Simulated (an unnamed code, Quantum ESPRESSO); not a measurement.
# Mode couplings of Cr (Im-3m) in a second program, part 2 of 2

Each step names its level of theory.

So far. Step 2 (Relaxation): The largest force is now zero by symmetry and the largest stress component 0.0035 GPa. Step 3 (Second program, ground state): With these potentials, mesh and smearing the cell is at -0.053 GPa. The relaxed cell has a = 2.848 Å (conventional setting).

## 4. Second program, linear response: Fermi–Dirac smearing of 0.1 eV

Level of this step: DFT PBE, scalar-relativistic, plane waves, GBRV ultrasoft pseudopotentials (Quantum ESPRESSO).

ph.x gives each mode's frequency and linewidth; λ of a mode follows from Gaussian double-delta sums over the k mesh, here at four widths.

File ph.in:

```
phonons and couplings
&INPUTPH
  prefix          = 'x'
  outdir          = './tmp'
  tr2_ph          = 1.0d-15
  fildyn          = 'x.dyn'
  fildvscf        = 'dvscf'
  ldisp           = .true.
  nq1             = 3
  nq2             = 3
  nq3             = 3
  electron_phonon = 'simple'
  el_ph_ngauss    = 0
  el_ph_sigma     = 0.00734986
  el_ph_nsigma    = 4
  alpha_mix(1)    = 0.5
  amass(1)        = 51.9961
/
```

Run with:

```
$ OMP_NUM_THREADS=1 mpirun -n 4 ph.x -nk 4 -in ph.in > ph.x.log
```

The log of the run:

```text
[banner, memory and clock lines left out]
Program PHONON v.7.5

     ./tmp/x.save/

     IMPORTANT: XC functional enforced from input :
     Exchange-correlation= PBE
                           (   1   4   3   4   0   0   0)
     Any further DFT definition will be discarded
     Please, verify this is what you really want

     G-vector sticks info

     Check: negative core charge=   -0.000005

     negative rho (up, down):  8.057E-04 0.000E+00
     Reading collected, re-writing distributed wavefunctions in ./tmp/

     Dynamical matrices for ( 3, 3, 3)  uniform grid of q-points
     (   4 q-points):
       N         xq(1)         xq(2)         xq(3)
       1   0.000000000   0.000000000   0.000000000
       2   0.288675135   0.288675135   0.000000000
       3   0.577350269   0.288675135   0.288675135
       4  -0.000000000  -0.000000000   0.577350269

     Number and degeneracy of irreps per q-point
       N         xq(1)         xq(2)         xq(3)   N irreps
       1   0.000000000   0.000000000   0.000000000       1
        3
       2   0.288675135   0.288675135   0.000000000       3
     No degeneracy
       3   0.577350269   0.288675135   0.288675135       2
        1   2
       4  -0.000000000  -0.000000000   0.577350269       2
        1   2

     Saving dvscf to file. Distribute only q points, not irreducible representations.

     Calculation of q =    0.0000000   0.0000000   0.0000000

     phonons and couplings

     bravais-lattice index     =            0
     lattice parameter (alat)  =       4.6613  a.u.
     unit-cell volume          =      77.9666 (a.u.)^3
     number of atoms/cell      =            1
     number of atomic types    =            1
     kinetic-energy cut-off    =      52.0000  Ry
     charge density cut-off    =     416.0000  Ry
     convergence threshold     =      1.0E-15
     beta                      =       0.5000
     number of iterations used =            4
     Exchange-correlation= PBE
                           (   1   4   3   4   0   0   0)

     celldm(1)=    4.66133  celldm(2)=    0.00000  celldm(3)=    0.00000
     celldm(4)=    0.00000  celldm(5)=    0.00000  celldm(6)=    0.00000

     crystal axes: (cart. coord. in units of alat)
               a(1) = ( -0.5774  0.5774  0.5774 )
               a(2) = (  0.5774 -0.5774  0.5774 )
               a(3) = (  0.5774  0.5774 -0.5774 )

     reciprocal axes: (cart. coord. in units 2 pi/alat)
               b(1) = ( -0.0000  0.8660  0.8660 )
               b(2) = (  0.8660 -0.0000  0.8660 )
               b(3) = (  0.8660  0.8660  0.0000 )

     Atoms inside the unit cell:

     Cartesian axes

     site n.  atom      mass           positions (alat units)
        1  Cr     51.9961   tau(    1) = (    0.00000    0.00000    0.00000  )

     Computing dynamical matrix for
                    q = (   0.0000000   0.0000000   0.0000000 )

     49 Sym.Ops. (with q -> -q+G )

     G cutoff =  228.9569  (  11057 G-vectors)     FFT grid: ( 32, 32, 32)
     G cutoff =  114.4785  (   3997 G-vectors)  smooth grid: ( 24, 24, 24)

     number of k points=   120  Fermi-Dirac smearing, width (Ry)=  0.0073

     PseudoPot. # 1 for Cr read from file:
     ./pseudo/Cr.upf
     Pseudo is Ultrasoft + core correction, Zval = 14.0
     Using radial grid of  857 points,  6 beta functions with:
                l(1) =   0
                l(2) =   0
                l(3) =   1
                l(4) =   1
                l(5) =   2
                l(6) =   2
     Q(r) pseudized with  8 coefficients,  rinner =    0.950   0.950   0.950
                                                       0.950   0.950

     Mode symmetry, O_h (m-3m)  point group:

     Atomic displacements:
     There are    1 irreducible representations

     Representation     1      3 modes -  To be done

     Alpha used in Ewald sum =   2.8000

     negative rho (up, down):  8.057E-04 0.000E+00

     Representation #   1 modes #   1   2   3

     Self-consistent Calculation

     Pert. #  1: Fermi energy shift (Ry) =     2.8434E-25    -1.2539E-37
     Pert. #  2: Fermi energy shift (Ry) =    -1.0340E-25    -6.2693E-38
     Pert. #  3: Fermi energy shift (Ry) =     1.1848E-25    -4.7020E-38

      thresh= 1.000E-02 alpha_mix =  0.500 |ddv_scf|^2 =  1.114E-05

     Pert. #  1: Fermi energy shift (Ry) =    -2.6657E-25    -1.8367E-39
     Pert. #  2: Fermi energy shift (Ry) =     2.3695E-25     1.7755E-39
     Pert. #  3: Fermi energy shift (Ry) =    -4.3708E-25    -8.8774E-40

      thresh= 3.337E-04 alpha_mix =  0.500 |ddv_scf|^2 =  5.006E-07

     Pert. #  1: Fermi energy shift (Ry) =    -9.5643E-25     5.2040E-40
     Pert. #  2: Fermi energy shift (Ry) =     1.3786E-25     1.2245E-40
     Pert. #  3: Fermi energy shift (Ry) =     2.1110E-25     1.8367E-40

      thresh= 7.075E-05 alpha_mix =  0.500 |ddv_scf|^2 =  4.963E-09

     Pert. #  1: Fermi energy shift (Ry) =    -1.3786E-25     2.2959E-41
     Pert. #  2: Fermi energy shift (Ry) =     3.4466E-26    -2.2959E-41
     Pert. #  3: Fermi energy shift (Ry) =     2.2403E-25     3.8265E-41

      thresh= 7.045E-06 alpha_mix =  0.500 |ddv_scf|^2 =  2.592E-11

     Pert. #  1: Fermi energy shift (Ry) =     1.8525E-25     9.5662E-43
     Pert. #  2: Fermi energy shift (Ry) =    -1.7233E-26    -1.9132E-42
     Pert. #  3: Fermi energy shift (Ry) =    -2.4988E-25    -4.7831E-42

      thresh= 5.091E-07 alpha_mix =  0.500 |ddv_scf|^2 =  1.970E-12

     Pert. #  1: Fermi energy shift (Ry) =    -3.8774E-25    -5.3810E-43
     Pert. #  2: Fermi energy shift (Ry) =    -6.8932E-26    -4.7831E-43
     Pert. #  3: Fermi energy shift (Ry) =    -2.5580E-25     1.0762E-42

      thresh= 1.404E-07 alpha_mix =  0.500 |ddv_scf|^2 =  1.706E-15

     Pert. #  1: Fermi energy shift (Ry) =     3.8774E-26     2.8699E-42
     Pert. #  2: Fermi energy shift (Ry) =     3.4466E-26    -5.9789E-42
     Pert. #  3: Fermi energy shift (Ry) =     0.0000E+00    -5.6799E-43

      thresh= 4.131E-09 alpha_mix =  0.500 |ddv_scf|^2 =  1.732E-17

     End of self-consistent calculation

     Convergence has been achieved

     Number of q in the star =    1
     List of q in the star:
          1   0.000000000   0.000000000   0.000000000

     Diagonalizing the dynamical matrix

     q = (    0.000000000   0.000000000   0.000000000 )

 **************************************************************************
     freq (    1) =       0.326104 [THz] =      10.877659 [cm-1]
     freq (    2) =       0.326104 [THz] =      10.877659 [cm-1]
     freq (    3) =       0.326104 [THz] =      10.877659 [cm-1]
 **************************************************************************

     Mode symmetry, O_h (m-3m)  point group:

[...]
lattice parameter (alat)  =       4.6613  a.u.
     unit-cell volume          =      77.9666 (a.u.)^3
     number of atoms/cell      =            1
     number of atomic types    =            1
     number of electrons       =        14.00
     number of Kohn-Sham states=           14
     kinetic-energy cutoff     =      52.0000  Ry
     charge density cutoff     =     416.0000  Ry
     Exchange-correlation= PBE
                           (   1   4   3   4   0   0   0)

     celldm(1)=   4.661333  celldm(2)=   0.000000  celldm(3)=   0.000000
     celldm(4)=   0.000000  celldm(5)=   0.000000  celldm(6)=   0.000000

     crystal axes: (cart. coord. in units of alat)
               a(1) = (  -0.577350   0.577350   0.577350 )
               a(2) = (   0.577350  -0.577350   0.577350 )
               a(3) = (   0.577350   0.577350  -0.577350 )

     reciprocal axes: (cart. coord. in units 2 pi/alat)
               b(1) = ( -0.000000  0.866025  0.866025 )
               b(2) = (  0.866025 -0.000000  0.866025 )
               b(3) = (  0.866025  0.866025  0.000000 )

     PseudoPot. # 1 for Cr read from file:
     ./pseudo/Cr.upf
     Pseudo is Ultrasoft + core correction, Zval = 14.0
     Using radial grid of  857 points,  6 beta functions with:
[...]
l(5) =   2
                l(6) =   2
     Q(r) pseudized with  8 coefficients,  rinner =    0.950   0.950   0.950
                                                       0.950   0.950

     atomic species   valence    mass     pseudopotential
     Cr               14.00    51.99610     Cr( 1.00)

     48 Sym. Ops., with inversion, found

   Cartesian axes

     site n.     atom                  positions (alat units)
         1        Cr     tau(   1) = (   0.0000000   0.0000000   0.0000000  )

     number of k points=  1080  Fermi-Dirac smearing, width (Ry)=  0.0073

     Number of k-points >= 100: set verbosity='high' to print them.

     Dense  grid:    11057 G-vectors     FFT dimensions: (  32,  32,  32)

     Smooth grid:     3997 G-vectors     FFT dimensions: (  24,  24,  24)

     Check: negative core charge=   -0.000005

     The potential is recalculated from file :
     ./tmp/_ph0/x.q_4/x.save/charge-density

     negative rho (up, down):  8.057E-04 0.000E+00
     Starting wfcs are   10 atomic +    4 random wfcs

     Band Structure Calculation
     Davidson diagonalization with overlap

     ethr =  7.14E-11,  avg # of iterations = 11.1

     End of band structure calculation

     Number of k-points >= 100: set verbosity='high' to print the bands.

     the Fermi energy is    19.4890 ev

     Writing config to output data dir ./tmp/_ph0/x.q_4/x.save/ :
     XML data file

     phonons and couplings

     bravais-lattice index     =            0
     lattice parameter (alat)  =       4.6613  a.u.
     unit-cell volume          =      77.9666 (a.u.)^3
     number of atoms/cell      =            1
     number of atomic types    =            1
     kinetic-energy cut-off    =      52.0000  Ry
     charge density cut-off    =     416.0000  Ry
     convergence threshold     =      1.0E-15
     beta                      =       0.5000
     number of iterations used =            4
     Exchange-correlation= PBE
                           (   1   4   3   4   0   0   0)

     celldm(1)=    4.66133  celldm(2)=    0.00000  celldm(3)=    0.00000
     celldm(4)=    0.00000  celldm(5)=    0.00000  celldm(6)=    0.00000

     crystal axes: (cart. coord. in units of alat)
               a(1) = ( -0.5774  0.5774  0.5774 )
               a(2) = (  0.5774 -0.5774  0.5774 )
               a(3) = (  0.5774  0.5774 -0.5774 )

     reciprocal axes: (cart. coord. in units 2 pi/alat)
               b(1) = ( -0.0000  0.8660  0.8660 )
               b(2) = (  0.8660 -0.0000  0.8660 )
               b(3) = (  0.8660  0.8660  0.0000 )

     Atoms inside the unit cell:

     Cartesian axes

     site n.  atom      mass           positions (alat units)
        1  Cr     51.9961   tau(    1) = (    0.00000    0.00000    0.00000  )

     Computing dynamical matrix for
                    q = (  -0.0000000  -0.0000000   0.5773503 )

      8 Sym.Ops. (no q -> -q+G )

     G cutoff =  228.9569  (  11057 G-vectors)     FFT grid: ( 32, 32, 32)
     G cutoff =  114.4785  (   3997 G-vectors)  smooth grid: ( 24, 24, 24)

     number of k points=  1080  Fermi-Dirac smearing, width (Ry)=  0.0073

     PseudoPot. # 1 for Cr read from file:
     ./pseudo/Cr.upf
     Pseudo is Ultrasoft + core correction, Zval = 14.0
     Using radial grid of  857 points,  6 beta functions with:
                l(1) =   0
                l(2) =   0
                l(3) =   1
                l(4) =   1
                l(5) =   2
                l(6) =   2
     Q(r) pseudized with  8 coefficients,  rinner =    0.950   0.950   0.950
                                                       0.950   0.950

     Mode symmetry, C_4v (4mm)  point group:

     Atomic displacements:
     There are    2 irreducible representations

     Representation     1      1 modes -  To be done

     Representation     2      2 modes -  To be done

     Alpha used in Ewald sum =   2.8000

     negative rho (up, down):  8.057E-04 0.000E+00

     Representation #   1 mode #   1

     Self-consistent Calculation

[...]
End of self-consistent calculation

     Convergence has been achieved

     Representation #   2 modes #   2   3

     Self-consistent Calculation

      thresh= 1.000E-02 alpha_mix =  0.500 |ddv_scf|^2 =  6.078E-05

      thresh= 7.796E-04 alpha_mix =  0.500 |ddv_scf|^2 =  6.186E-07

      thresh= 7.865E-05 alpha_mix =  0.500 |ddv_scf|^2 =  1.871E-08

      thresh= 1.368E-05 alpha_mix =  0.500 |ddv_scf|^2 =  8.837E-10

      thresh= 2.973E-06 alpha_mix =  0.500 |ddv_scf|^2 =  3.931E-12

      thresh= 1.983E-07 alpha_mix =  0.500 |ddv_scf|^2 =  6.688E-14

      thresh= 2.586E-08 alpha_mix =  0.500 |ddv_scf|^2 =  1.129E-15

      thresh= 3.359E-09 alpha_mix =  0.500 |ddv_scf|^2 =  3.780E-17

     End of self-consistent calculation

     Convergence has been achieved

     Number of q in the star =    6
     List of q in the star:
          1   0.000000000   0.000000000   0.577350269
          2   0.577350269  -0.000000000   0.000000000
          3  -0.577350269   0.000000000  -0.000000000
          4  -0.000000000   0.577350269  -0.000000000
          5   0.000000000  -0.577350269   0.000000000
          6  -0.000000000  -0.000000000  -0.577350269

     Diagonalizing the dynamical matrix

     q = (   -0.000000000  -0.000000000   0.577350269 )

 **************************************************************************
     freq (    1) =       6.515419 [THz] =     217.330977 [cm-1]
     freq (    2) =       6.515419 [THz] =     217.330977 [cm-1]
     freq (    3) =      10.111465 [THz] =     337.282169 [cm-1]
 **************************************************************************

     Mode symmetry, C_4v (4mm)  point group:

     freq (   1-   2) =        217.3  [cm-1]   --> E    G_5 D_5
     freq (   3-   3) =        337.3  [cm-1]   --> A_1  G_1 D_1

     Gaussian Broadening:   0.007 Ry, ngauss=   0
     DOS =  7.925713 states/spin/Ry/Unit Cell at Ef= 19.496160 eV
     double delta at Ef =131.749422
[...]
Gaussian Broadening:   0.015 Ry, ngauss=   0
     DOS =  6.162671 states/spin/Ry/Unit Cell at Ef= 19.494184 eV
     double delta at Ef = 85.478776
[...]
lambda(    2)=  0.6239   gamma=  155.87 GHz
     lambda(    3)=  0.2040   gamma=  122.73 GHz

     Gaussian Broadening:   0.022 Ry, ngauss=   0
     DOS =  5.561769 states/spin/Ry/Unit Cell at Ef= 19.484425 eV
     double delta at Ef = 72.976301
     lambda(    1)=  0.5266   gamma=  118.72 GHz
     lambda(    2)=  0.5266   gamma=  118.72 GHz
     lambda(    3)=  0.2102   gamma=  114.12 GHz

     Gaussian Broadening:   0.029 Ry, ngauss=   0
     DOS =  5.385461 states/spin/Ry/Unit Cell at Ef= 19.466499 eV
     double delta at Ef = 70.354047
     lambda(    1)=  0.4889   gamma=  106.74 GHz
     lambda(    2)=  0.4889   gamma=  106.74 GHz
     lambda(    3)=  0.2171   gamma=  114.17 GHz
```

This step gave:

| Item | Value |
| --- | --- |
| highest frequency, solved or plainly interpolated | 337.3 cm⁻¹ |
| omega log against width | 30.27, 29.62, 29.69, 29.85 meV, at widths 0.1 to 0.4 eV |

As ph.x prints them, no sum rule imposed; at the zone centre the sum is no linewidth. Double-delta sums:

| q1 | q2 | q3 | star | mode | omega (meV) | lambda_q, sigma 0.1 eV | lambda_q, sigma 0.2 eV | lambda_q, sigma 0.3 eV | lambda_q, sigma 0.4 eV | half width at sigma 0.2 (meV) |
| --- | --- | --- | --- | --- | --- | --- | --- | --- | --- | --- |
| 0 | 0 | 0 | 1 | 1 | 1.349 | 0 | 0 | 0 | 0 | 4.14e-5 |
| 0 | 0 | 0 | 1 | 2 | 1.349 | 0 | 0 | 0 | 0 | 4.14e-5 |
| 0 | 0 | 0 | 1 | 3 | 1.349 | 0 | 0 | 0 | 0 | 4.14e-5 |
| 0 | 0 | 0.3333 | 12 | 1 | 22.18 | 0.0532 | 0.1083 | 0.1109 | 0.1123 | 0.07577 |
| 0 | 0 | 0.3333 | 12 | 2 | 28.01 | 0.1169 | 0.096 | 0.0749 | 0.0672 | 0.1072 |
| 0 | 0 | 0.3333 | 12 | 3 | 36.9 | 0.4233 | 0.2132 | 0.1582 | 0.1324 | 0.4132 |
| 0 | 0.3333 | 0.3333 | 8 | 1 | 34.8 | 0.1457 | 0.0698 | 0.0503 | 0.0553 | 0.1202 |
| 0 | 0.3333 | 0.3333 | 8 | 2 | 36.88 | 0.0143 | 0.0216 | 0.0421 | 0.0621 | 0.04177 |
| 0 | 0.3333 | 0.3333 | 8 | 3 | 36.88 | 0.0143 | 0.0216 | 0.0421 | 0.0621 | 0.04177 |
| 0.3333 | 0.3333 | -0.3333 | 6 | 1 | 26.95 | 0.8989 | 0.6239 | 0.5266 | 0.4889 | 0.6446 |
| 0.3333 | 0.3333 | -0.3333 | 6 | 2 | 26.95 | 0.8989 | 0.6239 | 0.5266 | 0.4889 | 0.6446 |
| 0.3333 | 0.3333 | -0.3333 | 6 | 3 | 41.82 | 0.1811 | 0.204 | 0.2102 | 0.2171 | 0.5076 |

Mean over the q mesh without its centre; few wavevectors enter, so none of the widths can be taken as converged. The coupling constant λ, lambda by Gaussian width:

| Gaussian width (eV) | coupling constant λ, lambda |
| --- | --- |
| 0.100 | 0.784 |
| 0.200 | 0.562 |
| 0.300 | 0.492 |
| 0.400 | 0.475 |

λ runs from 0.784 at 0.1 eV to 0.475 at 0.4 eV.

## 5. What came out

* phonon run of the rows without a label of their own: PBE, q 3×3×3, k 15×15×15
* coupling λ by Gaussian sums at 0.2 eV, Quantum ESPRESSO, GBRV, cutoff 707 eV, q 3×3×3, k 15×15×15: 0.562

Under gradient-corrected functionals ph.x can misplace modes where the density is low; no frozen-phonon run checks these frequencies. In the last run that gave them, λ from the Gaussian sums still varies by a factor of 1.7 between widths of 0.1 and 0.4 eV; these sums hold few wavevectors and leave out the zone centre.

[Logs are printed without paths, hosts, clocks, repeated set-up lines and the standing remarks that a program may print on its own settings, such as how far it seeks lower states.]

[Hosts, paths, dates, database ids (printed as entryN), source tags and the programs' standing remarks are cut or masked in the printed files.]
